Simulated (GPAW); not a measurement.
An input for GPAW 26.7.0 (MoSe2 (R3m)):

```python
import json
import numpy as np
from gpaw.mpi import world
from ase import Atoms
from gpaw import GPAW, PW, FermiDirac

atoms = Atoms(['Mo', 'Se', 'Se'],
    cell=[[1.6600684646, 0.9584409749, 6.8597863850],
      [-1.6600684646, 0.9584409749, 6.8597863850],
      [0.0000000000, -1.9168819498, 6.8597863850]],
    scaled_positions=[[0.6667599600, 0.6667599600, 0.6667599600],
      [0.4138445900, 0.4138445900, 0.4138445900],
      [0.2530624500, 0.2530624500, 0.2530624500]],
    pbc=(True, True, True))
calc = GPAW(mode=PW(450),
    xc='GLLBSC',
    kpts={'size': (8, 8, 8), 'gamma': True},
    occupations=FermiDirac(0.001),
    nbands=-7,
    convergence={'bands': -3},
    maxiter=120,
    txt='gllbsc.txt')
atoms.calc = calc
atoms.get_potential_energy()
homo, lumo = calc.get_homo_lumo()
response = calc.hamiltonian.xc.response
dxc_pot = response.calculate_discontinuity_potential(homo, lumo)
ks_gap, dxc = response.calculate_discontinuity(dxc_pot)
res = {'ks_gap': ks_gap, 'dxc': dxc}

if world.rank == 0:
    with open('result.json', 'w') as f:
        json.dump(res, f, default=lambda x: x.tolist())
```

```sh
mpirun -n 4 gpaw python run.py
```

The stored states that it reads are on a 8×8×8 mesh. Symmetry: R3m, No. 160, trigonal system. Conventional cell: a = 3.320 Å, b = 3.320 Å, c = 20.579 Å, α = 90.00°, β = 90.00°, γ = 120.00°. Mo has 6 Se at 2.53 Å nearest. Nearest to Se lie 3 Mo at 2.53 Å. Nearest to Se lie 3 Mo at 2.53 Å. Farther neighbours and most contacts between anions are not listed.

Q: How long will it take on 4 MPI ranks of Arm Neoverse V1, shared host, and how much memory?

It took 47 s; on shared hardware allow 24 s to 94 s. Peak host memory was 1.0 GiB.

[Paths, hosts, dates, memory and timing lines, banners, echoed tables and standing remarks are left out of the program output.]

[Logs are printed without paths, hosts, clocks, repeated set-up lines and the standing remarks that a program may print on its own settings, such as how far it seeks lower states.]

[Runs of the session that timed out or met a known fault of the program may be left out.]

[Hosts, paths, dates, database ids (printed as entryN), source tags and the programs' standing remarks are cut or masked in the printed files.]
